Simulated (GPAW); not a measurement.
NaF (Villiaumite), treated twice.

The database entry behind the starting cell differs from later determinations by our own check (0.1 to 0.3 % short, probably kX units), so it need not match the best structure at ambient conditions.

```xyz
2
Lattice="0.0000 2.3100 2.3100 2.3100 0.0000 2.3100 2.3100 2.3100 0.0000" Properties=species:S:1:pos:R:3 pbc="T T T"
Na    0.0000    0.0000    0.0000
F     2.3100    2.3100    2.3100
```

The cell and positions come from the Crystallography Open Database and are kept as given unless a step says otherwise.

The first (GPAW, G0W0 on PBE, PAW, 6×6×6 mesh, 170 bands, screening to 210 eV, Godby-Needs plasmon pole) moved the gap on the mesh from 6.38 eV to 10.59 eV.

What gap does the second give (GPAW, one-shot Hartree-Fock on PBE, PAW, 6×6×6 mesh, static)?

18.30 eV, that is +7.71 eV from the first. Without screening, exchange opens the gap far too much.

Wall times in the study that this comes from, which may hold more runs than are used here (GPAW, NaF, 2 atoms, cutoff 600 eV), all on 4 MPI ranks of Intel Xeon Platinum 8259CL at 2.50GHz (Skylake/Cascade Lake), shared host:

| run | level | k-mesh | bands | screening cutoff | frequencies | wall time |
| --- | --- | --- | --- | --- | --- | --- |
| SCF | PBE | 8×8×8 | – | – | – | 7 s |
| states at fixed density | PBE | 6×6×6 | 376 | – | – | 8.5 s |
| G0W0 | PBE | 6×6×6 | 170 | 210 eV | plasmon pole | 2 min |
| hybrid levels | Hartree-Fock on PBE | 6×6×6 | – | – | – | 5.8 s |

Each time is that of one step. Some steps read the files of earlier runs, which need not all be listed here.

[Paths, hosts, dates, memory and timing lines, banners, echoed tables and standing remarks are left out of the program output.]

[Logs are printed without paths, hosts, clocks, repeated set-up lines and the standing remarks that a program may print on its own settings, such as how far it seeks lower states.]

[Runs of the session that timed out or met a known fault of the program may be left out.]

[Hosts, paths, dates, database ids (printed as entryN), source tags and the programs' standing remarks are cut or masked in the printed files.]
